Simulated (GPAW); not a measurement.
**NbAs2: convergence and level of theory in optics**

How far do the settings move the optical read-outs of NbAs2?

Calculated with GPAW 26.7.0; DFT, RPBE, plane-wave PAW (GPAW data sets), scalar-relativistic, RPA, optical limit.

## 1. The starting structure

The structure is monoclinic, space group C2 (No. 5). Conventional cell: a = 9.357 Å, b = 3.382 Å, c = 7.792 Å, α = 90.00°, β = 119.46°, γ = 90.00°. Nearest to Nb lie 8 As at 2.54 to 2.82 Å. Nearest to As lie 5 Nb at 2.66 to 2.75 Å and 1 As at 2.98 Å. Nearest to As lie 3 As at 2.45 to 2.84 Å and 3 Nb at 2.54 to 2.82 Å. Farther neighbours are not listed.

## 2. Ground state

First the ground state: is it a metal or has it a gap?

This step: DFT, RPBE, plane-wave PAW (GPAW data sets), scalar-relativistic, ground state (GPAW 26.7.0).

Contents of gs.py:

```python
from ase import Atoms
from ase.dft.bandgap import bandgap
from gpaw import GPAW, PW, FermiDirac

atoms = Atoms(['Nb', 'Nb', 'As', 'As', 'As', 'As'],
              cell=[[4.678500000000, -1.691150000000, 0.000000000000],
                    [4.678500000000, 1.691150000000, 0.000000000000],
                    [-3.832228848000, 0.000000000000, 6.784488636300]],
              scaled_positions=[[0.155600000000, 0.155600000000, 0.695600000000],
                                [0.844400000000, 0.844400000000, 0.304400000000],
                                [0.417200000000, 0.393200000000, 0.607200000000],
                                [0.606800000000, 0.582800000000, 0.392800000000],
                                [0.793100000000, 0.927100000000, 0.974300000000],
                                [0.072900000000, 0.206900000000, 0.025700000000]],
              pbc=[True, True, True])
atoms.calc = GPAW(mode=PW(400), xc='RPBE', kpts={'size': (7, 7, 4), 'gamma': True},
                  occupations=FermiDirac(0.05), maxiter=150, txt='gs.txt')
print('energy (eV)', atoms.get_potential_energy())
print('Fermi level (eV)', atoms.calc.get_fermi_level())
print('valence electrons', atoms.calc.get_number_of_electrons())
print('gap (eV)', bandgap(atoms.calc, output=None)[0])
print('direct gap (eV)', bandgap(atoms.calc, direct=True, output=None)[0])
atoms.calc.write('gs.gpw')
```

Command:

```sh
OMP_NUM_THREADS=1 python gs.py
```

Numbers of over 12 decimals in the logs are rounded to 6 here.

Log:

```text
__  _  _
 | _ |_)|_||  |
 |__||  | ||/\| - 26.7.0

Versions:
  Python: 3.12.14
  ASE:    3.29.0
  Numpy:  2.5.5
  Scipy:  1.18.1
  Libxc:  7.0.0

Input parameters:
  mode=PW(ecut=400.0),
  kpts=MonkhorstPack(size=(7, 7, 4), gamma=True),
  maxiter=150,
  occupations=Occupations(name='fermi-dirac', width=0.05, fixmagmom=False),
  xc=XC(name='RPBE')

Diagonalizing LCAO Hamiltonian
Converting LCAO to pw mode

[...]
| band index |      eig [eV] | occ [0-2] |
|          0 |       -45.286 |     2.000 |
|        ... |               |           |
|         15 |         7.030 |     2.000 |
|         16 |         7.636 |     2.000 |
[...]
|         30 |        14.252 |     0.000 |
|         31 |        14.504 |     0.000 |

No gap
No difference between direct/indirect transitions

--- standard output ---
energy (eV) -39.601303
Fermi level (eV) 9.764711
valence electrons 46.0
gap (eV) 0.0
direct gap (eV) 0.0
[key lines of the parts left out:]
Converged in 10 steps
Free energy:     -39.603942
dipole moment: (-0.000024, 4.449391, -0.000030)  # |e|*Ang
```

It took 87 s on 1 thread of Arm Neoverse V2, shared host; peak memory 0.24 GiB.

Read-outs, printed or worked out from the files:

| Property | Result |
| --- | --- |
| energy | -39.60 eV |
| Fermi energy | 9.765 eV |
| electrons | 46 |

There are states at the Fermi level within the smearing, so the occupations stay smeared and the carriers get a Drude term.

## 3. Bands for the response

The response needs many more empty bands than the density does.

This step: DFT, RPBE, plane-wave PAW (GPAW data sets), scalar-relativistic, bands at fixed density (GPAW 26.7.0).

Contents of nscf.py:

```python
from ase.dft.bandgap import bandgap
from gpaw import GPAW, FermiDirac

calc = GPAW('gs.gpw').fixed_density(kpts={'size': (10, 10, 6), 'gamma': True}, nbands=65, convergence={'bands': 59},
                                    occupations=FermiDirac(0.05), txt='nscf.txt')
print('gap (eV)', bandgap(calc, output=None)[0])
print('direct gap (eV)', bandgap(calc, direct=True, output=None)[0])
print('top band over the Fermi level (eV)', min(calc.get_eigenvalues(kpt=k)[58] for k in range(len(calc.get_ibz_k_points()))) - calc.get_fermi_level())
calc.write('full.gpw', mode='all')
```

Command:

```sh
OMP_NUM_THREADS=1 python nscf.py
```

Log:

```text
Diagonalizing LCAO Hamiltonian
Converting LCAO to pw mode
convergence criteria:
- Maximum integral of absolute [eigenst]ate change: 4e-08 eV^2 / valence electron
maximum number of iterations: 150

SCF iterations
|iter     |      energy | eigst |  dens |
|iter:   1||             | +2.77 |       |
|iter:   2||             | +1.68 |       |
|iter:   3||             | +0.54 |       |
[...]
|iter:  13||             | -6.94 |       |
|iter:  14||             | -7.33 |       |
|iter:  15||             | -7.65c|       |
SCF steps: 15
  __  _  _
 | _ |_)|_||  |
 |__||  | ||/\| - 26.7.0

Versions:
  Python: 3.12.14
  ASE:    3.29.0
  Numpy:  2.5.5
  Scipy:  1.18.1
  Libxc:  7.0.0

Input parameters:
  mode=PW(ecut=400.0),
  convergence={'bands': 59},
  gpts=array([24, 24, 36]),
  kpts=MonkhorstPack(size=(10, 10, 6), gamma=True),
  maxiter=150,
  nbands=65,
  occupations=Occupations(name='fermi-dirac', width=0.05, fixmagmom=False),
  parallel={},
  xc=XC(name='RPBE')

--- standard output ---
gap (eV) 0.0
direct gap (eV) 0.0
top band over the Fermi level (eV) 18.933779
```

The job ended after 9.8 min (1 thread; peak memory 0.62 GiB).

## 4. Dielectric function, RPA

Local fields let the induced charge screen the field inside the cell, which as a rule lowers ε, most along directions where the density is uneven.

This step: DFT, RPBE, plane-wave PAW (GPAW data sets), scalar-relativistic, RPA, optical limit (GPAW 26.7.0).

Contents of df.py:

```python
from gpaw.response.df import DielectricFunction

df = DielectricFunction('full.gpw', frequencies={'type': 'nonlinear', 'domega0': 0.03, 'omega2': 8},
                        ecut=80,
                        eta=0.2,
                        nbands=59,
                        rate=0.2,
                        txt='df.txt')
for direction in ['x', 'y', 'z']:
    df.get_dielectric_function(xc='RPA', direction=direction, filename=f'df_{direction}.csv')
```

Command:

```sh
OMP_NUM_THREADS=1 python df.py
```

Log:

```text
Using integrator: PointIntegrator
NonLinearFrequencyDescriptor(from 0.000 to 76.487 eV, 515 points)
Nonperiodic BCs:  [False False False]
Using integrator: PointIntegrator
NonLinearFrequencyDescriptor(from 0.000 to 76.487 eV, 515 points)
Nonperiodic BCs:  [False False False]
Using integrator: PointIntegrator

Calculating chi0 body with:
    Ground state adapter containing:
    Number of spins: 1
    Number of kpoints: 600
    Number of irreducible kpoints: 172
    Number of completely occupied states: 20
    Number of partially occupied states: 25

[...]
Integral kind: spectral function wings

Calculating drude chi0 with:
    Number of frequency points:515
    Plasma frequency decay rate: 0.2 eV

    Ground state adapter containing:
    Number of spins: 1
    Number of kpoints: 600
    Number of irreducible kpoints: 172
    Number of completely occupied states: 20
    Number of partially occupied states: 25

Symmetries of q_c:
    Direct symmetries (Uq -> q): 2
    Indirect symmetries (TUq -> q): 2
In total 4 allowed symmetries.

172 groups of equivalent kpoints. 71.333333% reduction.

Integral kind: intraband
Plasma frequency:
[[1.27+0.j 0.  +0.j 0.47-0.j]
 [0.  +0.j 1.78+0.j 0.  +0.j]
 [0.47-0.j 0.  +0.j 1.63-0.j]]
```

Run time: 2.3 min. Hardware: 1 thread; peak memory 0.97 GiB.

Sum at mesh points, not converged in k. The Im ε by photon energy; read off at these points:

```
photon energy (eV)  E ∥ x  E ∥ y  E ∥ z
               1.0   14.2   15.8   15.3
               2.0   19.8   14.3   18.5
               2.8   25.7   18.3   19.3
               3.0   24.5   18.4   18.9
               3.4   23.5   18.4   19.1
               3.6   23.2   18.3   19.9
               4.0   21.3   17.6   18.8
               5.0   15.6   14.1   12.9
               6.0   9.36   8.63   8.67
               7.0   6.65   6.09   5.96
               8.0   5.01   4.45   5.48
               9.0   3.28   3.93   3.65
              10.0   2.46   3.01   3.04
              11.0   1.87   2.22   2.62
              12.0   1.24   1.76   2.09
              13.0  0.913   1.46   1.40
              14.0  0.677   1.12   1.01
              15.0  0.539  0.822  0.808
              16.0  0.438  0.742  0.635
              17.0  0.378  0.655  0.562
              18.0  0.340  0.578  0.508
```

The Im ε (E ∥ x) has its highest peak at 2.82 eV.

## 5. Carrier damping, 0.4 eV

The carriers' scattering rate is a typed number in the Drude term.

Edit df.py of step 4 so:

```diff
@@ -6,5 +6,5 @@
                         nbands=59,
-                        rate=0.2,
+                        rate=0.4,
                         txt='df.txt')
-for direction in ['x', 'y', 'z']:
+for direction in ['x']:
     df.get_dielectric_function(xc='RPA', direction=direction, filename=f'df_{direction}.csv')
```

Command:

```sh
OMP_NUM_THREADS=1 python df.py
```

Log:

```text
Using integrator: PointIntegrator
NonLinearFrequencyDescriptor(from 0.000 to 76.487 eV, 515 points)
Nonperiodic BCs:  [False False False]
Using integrator: PointIntegrator
NonLinearFrequencyDescriptor(from 0.000 to 76.487 eV, 515 points)
Nonperiodic BCs:  [False False False]
Using integrator: PointIntegrator

Calculating chi0 body with:
    Ground state adapter containing:
    Number of spins: 1
    Number of kpoints: 600
    Number of irreducible kpoints: 172
    Number of completely occupied states: 20
    Number of partially occupied states: 25

[...]
Integral kind: spectral function wings

Calculating drude chi0 with:
    Number of frequency points:515
    Plasma frequency decay rate: 0.4 eV

    Ground state adapter containing:
    Number of spins: 1
    Number of kpoints: 600
    Number of irreducible kpoints: 172
    Number of completely occupied states: 20
    Number of partially occupied states: 25

Symmetries of q_c:
    Direct symmetries (Uq -> q): 2
    Indirect symmetries (TUq -> q): 2
In total 4 allowed symmetries.

172 groups of equivalent kpoints. 71.333333% reduction.

Integral kind: intraband
Plasma frequency:
[[1.27+0.j 0.  +0.j 0.47-0.j]
 [0.  +0.j 1.78+0.j 0.  +0.j]
 [0.47-0.j 0.  +0.j 1.63-0.j]]
```

Run time: 2.3 min. Hardware: 1 thread; peak memory 0.97 GiB.

The runs together. The Im ε by photon energy; read off at these points:

```
photon energy (eV)  base run  carrier damping, 0.4 eV
              1.00      14.2                        -
              1.50      16.5                     16.6
              2.00      19.8                     19.9
              2.50      22.9                     22.9
              2.82      25.7                     25.8
              3.00      24.5                     24.6
              3.50      23.4                     23.4
              4.00      21.3                     21.3
              4.50      18.9                     18.9
              5.00      15.6                     15.6
              5.50      12.3                     12.3
              6.00      9.36                     9.36
              6.50      7.66                     7.66
              7.00      6.65                     6.65
              7.50      5.50                     5.50
              8.00      5.01                     5.01
              8.50      4.00                     4.00
              9.00      3.28                     3.28
              9.50      2.74                     2.74
             10.00      2.46                     2.46
             10.50      2.17                     2.17
             11.00      1.87                     1.87
             11.50      1.55                     1.55
             12.00      1.24                     1.24
             12.50      1.05                     1.05
             13.00     0.913                    0.913
             13.50     0.790                    0.790
             14.00     0.677                    0.677
             14.50     0.608                    0.609
             15.00     0.539                    0.539
             15.50     0.487                    0.487
             16.00     0.438                    0.438
             16.50     0.399                    0.400
             17.00     0.378                    0.378
             17.50     0.363                    0.363
             18.00     0.340                    0.341
             18.50     0.319                    0.319
```

The Im ε (base run) has its highest peak at 2.82 eV.

## 6. Fewer bands

Transitions reach only as high as the empty bands summed, and the bands left out also lower the static response.

Edit df.py of step 5 so:

```diff
@@ -5,4 +5,4 @@
                         eta=0.2,
-                        nbands=59,
-                        rate=0.4,
+                        nbands=35,
+                        rate=0.2,
                         txt='df.txt')
```

Command:

```sh
OMP_NUM_THREADS=1 python df.py
```

Log:

```text
Using integrator: PointIntegrator
NonLinearFrequencyDescriptor(from 0.000 to 62.602 eV, 493 points)
Nonperiodic BCs:  [False False False]
Using integrator: PointIntegrator
NonLinearFrequencyDescriptor(from 0.000 to 62.602 eV, 493 points)
Nonperiodic BCs:  [False False False]
Using integrator: PointIntegrator

Calculating chi0 body with:
    Ground state adapter containing:
    Number of spins: 1
    Number of kpoints: 600
    Number of irreducible kpoints: 172
    Number of completely occupied states: 20
    Number of partially occupied states: 25

[...]
Integral kind: spectral function wings

Calculating drude chi0 with:
    Number of frequency points:493
    Plasma frequency decay rate: 0.2 eV

    Ground state adapter containing:
    Number of spins: 1
    Number of kpoints: 600
    Number of irreducible kpoints: 172
    Number of completely occupied states: 20
    Number of partially occupied states: 25

Symmetries of q_c:
    Direct symmetries (Uq -> q): 2
    Indirect symmetries (TUq -> q): 2
In total 4 allowed symmetries.

172 groups of equivalent kpoints. 71.333333% reduction.

Integral kind: intraband
Plasma frequency:
[[1.27+0.j 0.  +0.j 0.47-0.j]
 [0.  +0.j 1.78+0.j 0.  +0.j]
 [0.47-0.j 0.  +0.j 1.63-0.j]]
```

It took 66 s on 1 thread; peak memory 0.95 GiB.

The runs together. Table of Im ε by photon energy; read off at these points:

```
photon energy (eV)  base run  fewer bands
              1.00      14.2         14.1
              1.50      16.5         16.5
              2.00      19.8         19.8
              2.50      22.9         22.8
              2.82      25.7         25.7
              3.00      24.5         24.5
              3.50      23.4         23.4
              4.00      21.3         21.3
              4.50      18.9         18.9
              5.00      15.6         15.6
              5.50      12.3         12.3
              6.00      9.36         9.35
              6.50      7.66         7.62
              7.00      6.65         6.68
              7.50      5.50         5.49
              8.00      5.01            -
              8.50      4.00            -
              9.00      3.28            -
              9.50      2.74            -
             10.00      2.46            -
             10.50      2.17            -
             11.00      1.87            -
             11.50      1.55            -
             12.00      1.24            -
             12.50      1.05            -
             13.00     0.913            -
             13.50     0.790            -
             14.00     0.677            -
             14.50     0.608            -
             15.00     0.539            -
             15.50     0.487            -
             16.00     0.438            -
             16.50     0.399            -
             17.00     0.378            -
             17.50     0.363            -
             18.00     0.340            -
             18.50     0.319            -
```

The Im ε (base run) has its highest peak at 2.82 eV.

## 7. Another setting tried

In this try the input is made faulty on purpose, to show what that does.

Edit df.py of step 6 so:

```diff
@@ -5,3 +5,3 @@
                         eta=0.2,
-                        nbands=35,
+                        nbands=119,
                         rate=0.2,
```

Command:

```sh
OMP_NUM_THREADS=1 python df.py
```

Log:

```text

--- standard output ---
[traceback left out]
AssertionError: (119, 65)
```

Elapsed: 1.1 s, on 1 thread; peak memory 0.16 GiB.

The run ended with an error.

The fault put into the input: more bands than the ground-state file holds.

The cure is to go back to the base run's input.

## 8. ALDA kernel

ALDA on top of RPA lets exchange and correlation respond too.

This step: DFT, RPBE, plane-wave PAW (GPAW data sets), scalar-relativistic, linear-response TDDFT with the ALDA kernel, optical limit (GPAW 26.7.0).

Contents of df.py:

```python
from gpaw.response.df import DielectricFunction

df = DielectricFunction('full.gpw', frequencies={'type': 'nonlinear', 'domega0': 0.03, 'omega2': 8},
                        ecut=80,
                        eta=0.2,
                        nbands=59,
                        rate=0.2,
                        txt='df.txt')
for direction in ['x']:
    df.get_dielectric_function(xc='ALDA', direction=direction, filename=f'df_{direction}.csv')
```

Command:

```sh
OMP_NUM_THREADS=1 python df.py
```

Log:

```text
Using integrator: PointIntegrator
NonLinearFrequencyDescriptor(from 0.000 to 76.487 eV, 515 points)
Nonperiodic BCs:  [False False False]
Using integrator: PointIntegrator
NonLinearFrequencyDescriptor(from 0.000 to 76.487 eV, 515 points)
Nonperiodic BCs:  [False False False]
Using integrator: PointIntegrator

Calculating chi0 body with:
    Ground state adapter containing:
    Number of spins: 1
    Number of kpoints: 600
    Number of irreducible kpoints: 172
    Number of completely occupied states: 20
    Number of partially occupied states: 25

[...]
Integral kind: spectral function wings

Calculating drude chi0 with:
    Number of frequency points:515
    Plasma frequency decay rate: 0.2 eV

    Ground state adapter containing:
    Number of spins: 1
    Number of kpoints: 600
    Number of irreducible kpoints: 172
    Number of completely occupied states: 20
    Number of partially occupied states: 25

Symmetries of q_c:
    Direct symmetries (Uq -> q): 2
    Indirect symmetries (TUq -> q): 2
In total 4 allowed symmetries.

172 groups of equivalent kpoints. 71.333333% reduction.

Integral kind: intraband
Plasma frequency:
[[1.27+0.j 0.  +0.j 0.47-0.j]
 [0.  +0.j 1.78+0.j 0.  +0.j]
 [0.47-0.j 0.  +0.j 1.63-0.j]]
```

Run time: 2.6 min. Hardware: 1 thread; peak memory 2 GiB.

The runs together. Im ε against photon energy; read off at these points:

```
photon energy (eV)  base run  ALDA kernel
               1.0      14.2         14.6
               2.0      19.8         20.5
               2.8      25.7         26.5
               3.0      24.5         25.3
               4.0      21.3         21.9
               5.0      15.6         15.8
               6.0      9.36         9.41
               7.0      6.65         6.57
               8.0      5.01         4.91
               9.0      3.28         3.22
              10.0      2.46         2.45
              11.0      1.87         1.85
              12.0      1.24         1.21
              13.0     0.913        0.893
              14.0     0.677        0.662
              15.0     0.539        0.529
              16.0     0.438        0.435
              17.0     0.378        0.380
              18.0     0.340        0.336
```

The Im ε (base run) has its highest peak at 2.82 eV.

## 9. Results

**Reading.** The carriers' damping of 0.2 eV is typed, not computed; it shapes the response at the lowest energies. The curves end at 19 eV, about where the summed bands run out. In this version of GPAW the matrix elements of the optical limit are incomplete, which can lower ε − 1 by up to a tenth where first-row anions or d states rule, and shift it by more in d metals. GPAW's carrier term has the form −ωp²/(ω + i·rate)², which damps like twice the rate and fails at low energy, so the curves leave the lowest energies out. In the base run the sum runs over mesh points 0.20 Å⁻¹ apart with no interpolation, so peaks are partly noise of the mesh, and the Drude plasma energy, a sum over the Fermi surface, isn't converged.

[Machine, clock and banner lines and Python warnings are left out of the logs.]

[Logs are printed without paths, hosts, clocks, repeated set-up lines and the standing remarks that a program may print on its own settings, such as how far it seeks lower states.]

[Hosts, paths, dates, database ids (printed as entryN), source tags and the programs' standing remarks are cut or masked in the printed files.]
